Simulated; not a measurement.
Consider MgCl2 (model structure).

The cell holds 3 atoms: 2 Cl and 1 Mg. Its edges and angles: a = 3.676 Å, b = 3.676 Å, c = 17.740 Å, α = 90.0°, β = 90.0°, γ = 60.0°. All Cd replaced by Mg in a single layer of CdCl2. Vacuum lies along c.

```xyz
3
Lattice="3.6763 0.0067 0.0000 1.8317 3.1873 0.0000 0.0000 0.0000 17.7400" Properties=species:S:1:pos:R:3
Cl   -0.0005   -0.0039   10.2422
Cl    1.8359    1.0611    7.4978
Mg    3.6717    2.1256    8.8700
```

Method: DFT, PBE, plane-wave PAW, default files, scalar-relativistic, independent-particle optical response without local fields. Run with response mesh 18×18×1, line width 0.15 eV, cutoff 420 eV, fixed occupations, geometry relaxed. Values taken over the cell's volume include its vacuum. Excitons and phonon-assisted transitions are missing, and so are local fields; PBE gaps are as a rule too small, which pulls the onset down and the polarisability up.

Q: Give the Im polarisability per area against photon energy at this level of theory.

Light drives vertical transitions, so the absorption sets in only above the least direct gap, 5.97 eV, apart from the broadening. Distinct peaks of the Im polarisability per area, E ∥ x or y stand at 8.35, 9.90 and 11.10 eV; the one at 8.35 eV is strongest. It passes 3 % of its top at 5.9 eV.

The Im polarisability per area, E ∥ x or y has structure finer than the step of the table below, so its rows give means over 0.5 eV, whole bins alone (the curve runs from 0 to 15 eV). Peaks (eV: height): 8.35: 4.19, 9.90: 2.94, 11.10: 3.49.

Table of Im polarisability per area, E ∥ x or y by photon energy; means over each step:

```
photon energy (eV)  Im polarisability per area, E ∥ x or y (Å)
               5.0                                           0
               5.5                                     0.00109
               6.0                                       0.345
               6.5                                       0.549
               7.0                                       0.534
               7.5                                       0.868
               8.0                                        2.75
               8.5                                        3.67
               9.0                                        2.27
               9.5                                        2.37
              10.0                                        2.68
              10.5                                        2.34
              11.0                                        3.06
              11.5                                        2.47
              12.0                                        1.17
              12.5                                        1.01
              13.0                                        1.02
              13.5                                       0.825
              14.0                                       0.841
              14.5                                       0.545
```

Run time: 34 s on 4 threads of AMD EPYC 9R14 (Zen 4), shared host (SCF and optical response, PBE, MgCl2, 3 atoms, k-mesh 7×7×1, cutoff 420 eV, dense mesh 18×18×1).

[Logs are printed without paths, hosts, clocks, repeated set-up lines and the standing remarks that a program may print on its own settings, such as how far it seeks lower states.]

[Hosts, paths, dates, database ids (printed as entryN), source tags and the programs' standing remarks are cut or masked in the printed files.]
